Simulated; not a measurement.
# Charge state +3 of V_K in K2S (Fm-3m)

How does the lattice of K2S (Fm-3m) respond to V_K at charge +3, and which states lie at the filling edge? The model is a cell of 24 host atoms with 1 K taken out and 1 V put in.

Program: an electronic-structure code. Level of theory: plane-wave PAW DFT, PBEsol and PBE0; relaxation and single points of a defect supercell at fixed charge in a uniform background. Results are calculated unless marked as measured.

Report form: the programs' logs are mostly left out.

In doubt: warnings of the run leave room for a lower electronic state (step 3), so energies may not be the lowest and differences between runs may mislead.

## 1. The structure

The cell holds 24 atoms: 15 K, 8 S and 1 V. Cell: a = 10.373 Å, b = 10.373 Å, c = 10.373 Å, α = 60.0°, β = 60.0°, γ = 60.0°. It derives from K2S (space group Fm-3m). Nearest the centre at fractional (0.875, 0.375, 0.375): V13 at 0.00 Å, S24 at 3.18 Å, S6 at 3.18 Å, S9 at 3.18 Å, S12 at 3.18 Å, K8 at 3.67 Å, K17 at 3.67 Å, K5 at 3.67 Å. The cell carries charge +3.

Coordinates:

```xyz
24
Lattice="0.0000 7.3348 7.3348 7.3348 0.0000 7.3348 7.3348 7.3348 0.0000" Properties=species:S:1:pos:R:3 pbc="T T T"
K     5.5011    5.5011    5.5011
K     1.8337    1.8337    1.8337
S     0.0000    0.0000    0.0000
K     9.1685    9.1685    5.5011
K     5.5011    5.5011    1.8337
S     3.6674    3.6674    0.0000
K     9.1685    5.5011    9.1685
K     5.5011    1.8337    5.5011
S     3.6674    0.0000    3.6674
K    12.8360    9.1685    9.1685
K     9.1685    5.5011    5.5011
S     7.3348    3.6674    3.6674
V     5.5011    9.1685    9.1685
K     1.8337    5.5011    5.5011
S     0.0000    3.6674    3.6674
K     9.1685   12.8360    9.1685
K     5.5011    9.1685    5.5011
S     3.6674    7.3348    3.6674
K     9.1685    9.1685   12.8360
K     5.5011    5.5011    9.1685
S     3.6674    3.6674    7.3348
K    12.8360   12.8360   12.8360
K     9.1685    9.1685    9.1685
S     7.3348    7.3348    7.3348
```

Screening for the image-charge correction: ε∞ = 3.16, ε0 = 6.15, from a response run on this crystal (DFPT, PBEsol) at that run's own cell.

The cell's shortest repeat is 10.4 Å.

The run is spin-polarised, with the moment locked to 1 μB.

## 2. The atoms on their starting sites, PBEsol

The cell holds 3 electrons fewer than the neutral one, with a uniform background that keeps it neutral on the whole. The electron count is odd, so at least one spin is unpaired; this run locks the moment at 1 μB.

qp3_M1.ideal/input.yaml

```yaml
crystal:
  lattice:
    - [0.0, 3.6674175, 3.6674175]
    - [3.6674175, 0.0, 3.6674175]
    - [3.6674175, 3.6674175, 0.0]
  atoms:
    - { symbol: K, position: [0.75, 0.75, 0.75] }
    - { symbol: K, position: [0.25, 0.25, 0.25] }
    - { symbol: S, position: [0.0, 0.0, 0.0] }
  supercell: [2, 2, 2]
  defects: [{ substitution: { at: 12, symbol: V } }]
total_charge: 3
basis:
  ecutwfc: 420
  xc_grid: 2
hamiltonian:
  xc: pbesol
kpoints:
  mp_grid: { grid: [1, 1, 1] }
magnetization:
  spin_polarized: true
  initial_magnetization: 1
  spin_locking: { lock_magnetization: hard }
scf:
  occupations: { method: fermi_dirac, width: 0.01 }
  max_iter: 100
output:
  forces: true
  charged_corrections:
    epsilon: 3.16
    static_epsilon: 6.15
    defect_position: [0.875, 0.375, 0.375]
  eigenvalues: true
checkpoint:
  write: "../qp3_M1.ideal.run"
  compress: false
  write_wavefunctions: false
  write_every: 100000
```

Run with:

```bash
$ dft run input.yaml --threads 4 --pin off --max-ram 9420MiB --backend cpu --events-out ev --progress --plain --runs-dir out
```

The job ended after 34 s (4 threads of Arm Neoverse V1, shared host; peak memory 1.1 GiB; 2.2 min of CPU time).

The largest moments in the atoms' spheres: V13 2.84, S15 -0.24, S18 -0.24, S21 -0.24, S3 -0.24, S24 -0.20 μB.

## 3. Geometry

Random displacements of about 0.05 Å break the site symmetry at the start, so that the relaxation can reach a distorted minimum if there is one.

A first try with fixed occupations did not converge (100 cycles in all, 42 s). This run has a Fermi–Dirac width of 0.01 eV.

qp3_M1.relax_smeared/input.yaml, as its differences from qp3_M1.ideal/input.yaml of step 2:

```diff
@@ -32,7 +32,10 @@
     defect_position: [0.875, 0.375, 0.375]
-  eigenvalues: true
+relax:
+  f_tol: 0.02
+  max_steps: 60
+  random_displacement: { amplitude: 0.05, seed: 19 }
 checkpoint:
-  write: "../qp3_M1.ideal.run"
+  write: "../qp3_M1.relax_smeared.run"
   compress: false
-  write_wavefunctions: false
+  write_wavefunctions: true
   write_every: 100000
```

Elapsed: 2 min, on 4 threads; peak memory 1.1 GiB.

Relaxation path:

| step | energy less that of the first step (eV) | largest force component (eV/Å) |
| --- | --- | --- |
| 1 | 0.0000 | 1.0455 |
| 2 | -1.2443 | 0.9653 |
| 3 | -2.3416 | 0.9117 |
| 4 | -3.3685 | 0.8826 |
| 5 | -4.4854 | 0.8570 |
| 6 | -5.3472 | 0.4221 |
| 7 | -5.5047 | 0.4535 |
| 8 | -5.5513 | 0.2406 |
| 9 | -5.6189 | 0.1946 |
| 10 | -5.6276 | 0.1462 |
| 11 | -5.6414 | 0.0338 |
| 12 | -5.6420 | 0.0222 |
| 13 | -5.6422 | 0.0040 |

The atoms that moved most (Å, from the sites as typed, ahead of the random displacement, the mean shift of all atoms taken out):

| atom | dx | dy | dz | length |
| --- | --- | --- | --- | --- |
| S6 | 0.580 | -0.597 | 0.576 | 1.012 |
| S24 | -0.581 | 0.572 | 0.597 | 1.010 |
| S12 | -0.588 | -0.576 | -0.583 | 1.009 |
| S9 | 0.576 | 0.583 | -0.568 | 0.997 |
| K16 | -0.019 | -0.015 | -0.263 | 0.265 |
| K4 | 0.023 | 0.259 | -0.017 | 0.260 |
| K22 | 0.258 | -0.001 | 0.001 | 0.258 |
| K19 | 0.033 | -0.250 | 0.032 | 0.255 |

The relaxed structure:

```xyz
24
Lattice="0.0000 7.3348 7.3348 7.3348 0.0000 7.3348 7.3348 7.3348 0.0000" Properties=species:S:1:pos:R:3 pbc="T T T"
K     5.2449    5.4927    5.4848
K     1.6798    1.8394    1.8291
S    -0.0013   -0.0003   -0.0080
K     9.1877    9.4301    5.4758
K     5.4774    5.6488    1.8163
S     4.2439    3.0730    0.5671
K     9.1303    5.5344    9.4078
K     5.5130    1.8382    5.6436
S     4.2392    0.5858    3.0906
K    12.8311    9.1694    9.1618
K     9.1776    5.5226    5.4588
S     6.7430    3.0946    3.0755
V     5.4939    9.1664    9.1658
K     1.8318    5.5064    5.4874
S    -0.0024    3.6739    3.6606
K     9.1453   12.8236    8.8966
K     5.5172    9.1592    5.3478
S     3.6613    7.3365    3.6628
K     9.1977    8.9208   12.8598
K     5.4801    5.3529    9.1660
S     3.6616    3.6695    7.3233
K    13.0904   12.8374   12.8287
K     9.3108    9.1768    9.1677
S     6.7504    7.9093    7.9236
```

The largest force component ends at 0.0040 eV/Å, within the tolerance of 0.02 eV/Å. The energy fell by 5.64 eV, counted from the randomly displaced start.

Neighbours of V13 at the end:

| atom | distance (Å) |
| --- | --- |
| S6 | 2.168 |
| S24 | 2.168 |
| S12 | 2.169 |
| S9 | 2.171 |
| K8 | 3.813 |
| K20 | 3.814 |
| K2 | 3.814 |
| K23 | 3.817 |
| K5 | 3.817 |
| K17 | 3.818 |

## 4. Levels and charges at this geometry

The energy is taken again at one point at (¼, ¼, ¼), on the same structure. This run also reports how far each state near the gap is spread, and the spin density at the nuclei.

The sampling is now one point at (¼, ¼, ¼).

qp3_M1.quarter/input.yaml

```yaml
crystal:
  checkpoint: "../qp3_M1.relax_smeared.run"
  host: checkpoint
total_charge: 3
basis:
  ecutwfc: 420
  xc_grid: 2
hamiltonian:
  xc: pbesol
kpoints:
  mp_grid: { grid: [1, 1, 1], shift: [0.25, 0.25, 0.25] }
magnetization:
  spin_polarized: true
  initial_magnetization: 1
  spin_locking: { lock_magnetization: hard }
scf:
  occupations: { method: fermi_dirac, width: 0.01 }
  max_iter: 100
output:
  forces: true
  charged_corrections:
    epsilon: 3.16
    static_epsilon: 6.15
    defect_position: [0.875, 0.375, 0.375]
  eigenvalues: true
  eigenstates: { localisation: true }
  populations: true
  efg: {}
  write_density: true
  write_potential: true
  volumetric_format: npy
checkpoint:
  read: "../qp3_M1.relax_smeared.run"
  write: "../qp3_M1.quarter.run"
  compress: false
  write_wavefunctions: false
  write_every: 100000
```

The job ended after 23 s (4 threads; peak memory 1.4 GiB; 88 s of CPU time).

Under PBEsol at one point at (¼, ¼, ¼) the largest force component on this structure is 0.16 eV/Å, so it isn't at rest in these settings.

From eigenstates.tsv, first k-point; energies on the run's zero. The participation number counts the atoms that a state is spread over, of 24; bands count from 0.

| spin | band | energy (eV) | occupation | participation | largest share on | share |
| --- | --- | --- | --- | --- | --- | --- |
| down | 90 | 2.920 | 1.00 | 2.5 | S15 | 0.62 |
| down | 91 | 3.035 | 1.00 | 3.0 | S21 | 0.44 |
| down | 92 | 3.040 | 1.00 | 2.9 | S18 | 0.54 |
| down | 93 | 3.092 | 1.00 | 4.8 | S18 | 0.35 |
| down | 94 | 3.094 | 1.00 | 4.8 | S21 | 0.34 |
| down | 95 | 3.177 | 1.00 | 4.2 | S3 | 0.28 |
| down | 96 | 4.547 | 0.00 | 2.5 | V13 | 0.62 |
| down | 97 | 4.548 | 0.00 | 2.5 | V13 | 0.62 |
| down | 98 | 4.682 | 0.00 | 8.5 | K11 | 0.29 |
| down | 99 | 5.278 | 0.00 | 3.3 | V13 | 0.52 |
| down | 100 | 5.283 | 0.00 | 3.4 | V13 | 0.51 |
| up | 91 | 3.032 | 1.00 | 3.0 | S21 | 0.44 |
| up | 92 | 3.037 | 1.00 | 3.0 | S18 | 0.54 |
| up | 93 | 3.087 | 1.00 | 4.8 | S18 | 0.34 |
| up | 94 | 3.089 | 1.00 | 4.8 | S21 | 0.34 |
| up | 95 | 3.176 | 1.00 | 4.2 | S3 | 0.28 |
| up | 96 | 4.275 | 1.00 | 7.0 | K11 | 0.34 |
| up | 97 | 4.476 | 0.00 | 2.6 | V13 | 0.60 |
| up | 98 | 4.477 | 0.00 | 2.6 | V13 | 0.61 |
| up | 99 | 5.190 | 0.00 | 3.6 | V13 | 0.50 |
| up | 100 | 5.193 | 0.00 | 3.6 | V13 | 0.50 |
| up | 101 | 5.248 | 0.00 | 6.5 | V13 | 0.34 |

Under PBEsol at one point at (¼, ¼, ¼), the highest filled state is spin up, spread over 7 of 24 atoms, and the lowest empty one, 0.20 eV above it, is spin up, spread over 3 of 24 atoms.

Valence electrons by atom (Löwdin), nearest atoms first, with the excess over far atoms of the same element, which can also hold differences between inequivalent host sites (the log counts sites from 0):

| atom | distance from the centre (Å) | electrons | excess |
| --- | --- | --- | --- |
| V13 | 0.01 | 12.207 | - |
| S12 | 2.16 | 6.653 | -0.532 |
| S24 | 2.17 | 6.659 | -0.526 |
| S6 | 2.17 | 6.659 | -0.527 |
| S9 | 2.17 | 6.663 | -0.522 |
| K23 | 3.81 | 8.267 | -0.045 |
| K8 | 3.81 | 8.267 | -0.045 |
| K5 | 3.82 | 8.266 | -0.045 |

The largest moments in the atoms' spheres: K11 0.15, V13 0.12, K1 0.01, K19 0.01, K16 0.01, K7 0.01 μB.

Isotropic hyperfine couplings from the contact spin densities (Fermi contact term with core polarisation, no dipolar part), the largest:

| atom | isotope | distance from the centre (Å) | contact spin density (e/Å³) | A (MHz) |
| --- | --- | --- | --- | --- |
| K11 | 39K | 6.31 | 5.71 | 176.6 |
| V13 | 51V | 0.01 | 0.546 | 95.2 |
| S12 | 33S | 2.16 | 0.630 | 32.0 |
| S9 | 33S | 2.17 | 0.482 | 24.6 |
| S6 | 33S | 2.17 | 0.481 | 24.5 |
| S24 | 33S | 2.17 | 0.476 | 24.3 |
| K1 | 39K | 5.18 | 0.504 | 15.6 |
| K19 | 39K | 5.15 | 0.501 | 15.5 |
| K16 | 39K | 5.17 | 0.501 | 15.5 |
| K7 | 39K | 5.14 | 0.310 | 9.6 |

Spin density in the ac plane at fractional y = 0.375, through the centre, with atoms of K and V within 0.45 Å of it.

Values in units of 1e-2 e/Å³, 13 rows by 16 columns, each cell a mean:
```
 0.2  0.2  0.1  0.1  0.0  0.1  0.0  0.0  0.0  0.0  0.0  0.0  0.0  0.1  0.1  0.1
 0.4  0.5  0.5  0.4  0.2  0.2  0.2  0.0  0.0  0.0  0.0  0.0  0.0  0.2  0.4  0.1
 0.5  0.7  0.8  0.7  0.5  0.2  0.1  0.0  0.0  0.0  0.0  0.0  0.0  0.0  0.1  0.1
 0.4  0.7  0.8  0.9  0.8  0.5  0.2  0.1  0.0  0.0  0.0  0.0  0.0  0.0  0.0  0.1
 0.2  0.5  0.7  0.8  0.8  0.7  0.4  0.1  0.0  0.0  0.0  0.0  0.0  0.0  0.0  0.0
 0.0  0.1  0.4  0.6  0.7  0.6  0.4  0.2  0.0  0.0 -0.1  0.0  0.1  0.0  0.0  0.0
 0.1  0.0  0.1  0.2  0.3  0.3  0.3  0.2  0.0 -0.1 -0.2  0.0  0.6  0.3  0.1 -0.1
-0.1  0.0  0.0  0.0  0.0  0.3  0.2  0.1  0.1  0.0 -0.1  0.0  0.6  5.7  8.8  1.0
 0.1  0.0  0.0  0.0  0.0  0.2  0.2  0.0  0.0  0.0  0.0  0.0  0.6  6.3  8.0  1.5
 0.2  0.0  0.0  0.0  0.0  0.0  0.0  0.0  0.0  0.0  0.0  0.0  0.1  0.4  0.4  0.6
-0.1  0.0  0.0  0.0  0.0  0.0  0.0  0.0  0.0  0.0  0.0  0.0  0.0  0.0  0.0 -0.2
-0.1  0.0  0.0  0.0  0.0  0.0  0.0  0.0  0.0  0.0  0.0  0.0  0.0  0.0  0.0 -0.1
 0.0  0.0  0.0  0.0  0.0  0.0  0.0  0.0  0.0  0.0  0.0  0.0  0.0  0.0  0.0  0.0
```
Columns run along a (10.4 Å), rows up along c (10.4 Å). Atoms in or near the plane, at fractional coordinates: K at (0.39, 0.36), K at (0.39, 0.90), V at (0.88, 0.37), K at (0.86, 0.89).

Valence density in the ac plane at fractional y = 0.375, through the centre, with atoms of K and V within 0.45 Å of it. It is the smooth field of the valence electrons, not physical close to the nuclei.

Values in units of 1e0 e/Å³, 13 rows by 16 columns, each cell a mean:
```
0.0 0.0 0.0 0.0 0.4 2.0 1.7 0.3 0.2 0.2 0.1 0.2 1.1 2.0 0.7 0.1
0.0 0.0 0.0 0.0 0.2 2.1 3.8 1.5 0.1 0.1 0.1 0.1 1.0 3.6 2.9 0.4
0.0 0.0 0.0 0.0 0.0 0.2 0.9 0.8 0.1 0.0 0.0 0.0 0.1 0.7 1.2 0.4
0.0 0.0 0.0 0.0 0.0 0.0 0.0 0.0 0.0 0.0 0.0 0.0 0.0 0.0 0.1 0.0
0.0 0.0 0.0 0.0 0.0 0.0 0.0 0.0 0.1 0.1 0.1 0.0 0.0 0.0 0.1 0.1
0.3 0.1 0.0 0.0 0.0 0.0 0.0 0.0 0.2 0.4 0.4 0.2 0.1 0.1 0.3 0.5
0.8 0.3 0.1 0.0 0.1 0.2 0.1 0.0 0.1 0.5 0.9 0.6 0.3 0.4 0.5 0.9
0.6 0.3 0.1 0.0 0.4 2.1 1.7 0.3 0.0 0.2 0.4 0.5 0.9 6.4 5.5 0.8
0.2 0.1 0.0 0.0 0.2 2.1 3.8 1.6 0.1 0.0 0.1 0.1 0.2 3.3 8.0 1.7
0.2 0.1 0.0 0.0 0.0 0.2 0.9 0.8 0.1 0.0 0.0 0.0 0.0 0.2 0.6 0.6
0.6 0.2 0.0 0.0 0.0 0.0 0.1 0.1 0.1 0.0 0.0 0.0 0.0 0.1 0.4 0.8
0.7 0.3 0.1 0.0 0.0 0.0 0.1 0.2 0.3 0.2 0.1 0.0 0.0 0.0 0.2 0.5
0.2 0.2 0.1 0.0 0.1 0.2 0.1 0.2 0.4 0.3 0.1 0.1 0.1 0.1 0.0 0.1
```
Columns run along a (10.4 Å), rows up along c (10.4 Å). Atoms in or near the plane, at fractional coordinates: K at (0.39, 0.36), K at (0.39, 0.90), V at (0.88, 0.37), K at (0.86, 0.89).

Electrostatic potential energy in the ac plane at fractional y = 0.375, through the centre, with atoms of K and V within 0.45 Å of it. With pseudopotentials it is smooth inside the atoms' cores, unlike the true potential.

Ten even steps from '_' (-34 eV) to '@' (8 eV), each cell a mean:
```
@@@@@@@@@@@@@@%%**==--++##@@@@@@@@@@@@@@@@%%**====**%%@@@@
@@@@@@@@@@@@@@%%**..____::##@@@@@@@@@@@@@@%%==____..++%%@@
@@@@@@@@@@@@@@%%##::______--##@@@@@@@@@@@@%%++______..**%%
@@@@@@@@@@@@@@@@%%**::____::**%%@@@@@@@@@@@@%%==______==%%
%%@@@@@@@@@@@@@@@@%%##++==++##%%@@@@@@@@@@@@@@%%**==--++%%
@@@@@@@@@@@@@@@@@@@@@@%%%%%%%%@@@@@@@@@@@@@@@@@@%%%%%%%%%%
@@@@@@@@@@@@@@@@@@@@@@@@@@@@@@@@@@@@@@@@@@@@@@@@@@@@@@@@@@
@@@@@@@@@@@@@@@@@@@@@@@@@@@@@@@@@@@@@@@@@@@@@@@@@@@@@@@@@@
@@@@@@@@@@@@@@@@@@@@@@@@@@@@@@@@@@@@@@@@@@@@@@@@@@@@@@@@@@
@@@@@@@@@@@@@@@@@@@@@@@@@@@@@@@@@@@@@@@@@@@@@@@@@@@@@@@@@@
%%@@@@@@@@@@@@@@@@@@@@@@@@@@@@@@%%####%%@@@@@@@@@@@@%%####
++##@@@@@@@@@@@@%%%%@@@@@@@@@@@@%%**==++##%%%%%%%%%%%%++--
--**%%@@@@@@@@%%%%####%%@@@@@@@@@@##==--**####++==++##**==
**##%%@@@@@@@@%%**--::==##%%@@@@@@@@%%**####**::....--**##
%%%%@@@@@@@@@@%%**..____::**%%@@@@@@@@@@@@%%##::..::..::##
%%@@@@@@@@@@@@@@##--______::##@@@@@@@@@@@@@@%%++..::....++
%%@@@@@@@@@@@@@@%%##--____::**%%@@@@@@@@@@@@@@%%**--..::++
%%@@@@@@@@@@@@@@@@@@%%**++++##%%@@@@@@@@@@@@@@@@@@%%****##
%%@@@@@@@@@@@@@@@@@@@@@@%%%%%%@@@@@@@@@@@@@@@@@@@@@@%%####
++%%@@@@@@@@@@@@@@@@@@@@@@@@@@@@@@@@@@@@@@@@@@@@@@@@%%**==
--**%%@@@@@@@@@@@@@@@@@@@@@@@@@@@@@@@@@@@@@@@@@@@@@@@@**==
++**%%@@@@@@@@@@@@@@@@@@@@@@@@@@@@@@@@@@@@@@@@@@@@@@@@%%##
%%%%@@@@@@@@@@@@@@@@@@@@@@@@@@%%@@@@@@@@@@@@@@@@@@@@@@@@@@
@@@@@@@@@@@@@@%%%%%%%%%%@@@@@@@@@@@@@@@@@@%%%%%%%%@@@@@@@@
```
Columns run along a (10.4 Å; values clipped at the 3rd and 97th percentile), rows up along c (10.4 Å). Atoms in or near the plane, at fractional coordinates: K at (0.39, 0.36), K at (0.39, 0.90), V at (0.88, 0.37), K at (0.86, 0.89).

## 5. Single point on the relaxed structure

The relaxed structure is kept and the sampling changed to a 2×2×2 shifted mesh.

The sampling is now a 2×2×2 shifted mesh.

qp3_M1.mesh/input.yaml

```yaml
crystal:
  checkpoint: "../qp3_M1.relax_smeared.run"
  host: checkpoint
total_charge: 3
basis:
  ecutwfc: 420
  xc_grid: 2
hamiltonian:
  xc: pbesol
kpoints:
  mp_grid: { grid: [2, 2, 2], shift: [0.5, 0.5, 0.5] }
magnetization:
  spin_polarized: true
  initial_magnetization: 1
  spin_locking: { lock_magnetization: hard }
scf:
  occupations: { method: fermi_dirac, width: 0.01 }
  max_iter: 100
output:
  forces: true
  charged_corrections:
    epsilon: 3.16
    static_epsilon: 6.15
    defect_position: [0.875, 0.375, 0.375]
  eigenvalues: true
checkpoint:
  read: "../qp3_M1.relax_smeared.run"
  write: "../qp3_M1.mesh.run"
  compress: false
  write_wavefunctions: false
  write_every: 100000
```

Elapsed: 55 s, on 4 threads; peak memory 2.3 GiB; 3.6 min of CPU time.

Under PBEsol at a 2×2×2 shifted mesh the largest force component on this structure is 0.18 eV/Å, so it isn't at rest in these settings. Filled and empty levels lie 0.15 eV apart.

The largest moments in the atoms' spheres: V13 0.20, K11 0.15, K7 0.01, K22 0.01, K4 0.01, K1 0.01 μB.

## 6. Single point

The energy is taken again at a 2×2×2 Γ-centred mesh, on the same structure.

The sampling is now a 2×2×2 Γ-centred mesh.

qp3_M1.mesh0/input.yaml, as its differences from qp3_M1.mesh/input.yaml of step 5:

```diff
@@ -10,3 +10,3 @@
 kpoints:
-  mp_grid: { grid: [2, 2, 2], shift: [0.5, 0.5, 0.5] }
+  mp_grid: { grid: [2, 2, 2] }
 magnetization:
@@ -27,3 +27,3 @@
   read: "../qp3_M1.relax_smeared.run"
-  write: "../qp3_M1.mesh.run"
+  write: "../qp3_M1.mesh0.run"
   compress: false
```

The job ended after 46 s (4 threads; peak memory 2.8 GiB).

Under PBEsol at a 2×2×2 Γ-centred mesh the largest force component on this structure is 0.17 eV/Å, so it isn't at rest in these settings. Filled and empty levels lie 0.09 eV apart.

The largest moments in the atoms' spheres: V13 0.19, K11 0.15, K1 0.01, K19 0.01, K7 0.01, K22 0.01 μB.

## 7. Single point

The energy is taken again at a 3×3×3 Γ-centred mesh, on the same structure.

The sampling is now a 3×3×3 Γ-centred mesh.

qp3_M1.mesh3/input.yaml, as its differences from qp3_M1.mesh0/input.yaml of step 6:

```diff
@@ -10,3 +10,3 @@
 kpoints:
-  mp_grid: { grid: [2, 2, 2] }
+  mp_grid: { grid: [3, 3, 3] }
 magnetization:
@@ -27,3 +27,3 @@
   read: "../qp3_M1.relax_smeared.run"
-  write: "../qp3_M1.mesh0.run"
+  write: "../qp3_M1.mesh3.run"
   compress: false
```

Run time: 2.8 min. Hardware: 4 threads; peak memory 3.3 GiB; 11 min of CPU time.

Under PBEsol at a 3×3×3 Γ-centred mesh the largest force component on this structure is 0.18 eV/Å, so it isn't at rest in these settings. Filled and empty levels lie 0.13 eV apart.

The largest moments in the atoms' spheres: V13 0.20, K11 0.15, K1 0.01, K19 0.01, K7 0.01, K22 0.01 μB.

Against step 6 (now k-mesh 3×3×3), the free energy stays within 0.05 meV an atom.

(Continued in part 2 of 2.)

[Logs are printed without paths, hosts, clocks, repeated set-up lines and the standing remarks that a program may print on its own settings, such as how far it seeks lower states.]

[Hosts, paths, dates, database ids (printed as entryN), source tags and the programs' standing remarks are cut or masked in the printed files.]

[A defect's name tells the site on which it was built; relaxed atoms can leave that site.]

[For some hosts the program warned that the k-mesh of the response run may be too coarse for force constants and the static dielectric constant; such warnings are not shown here.]
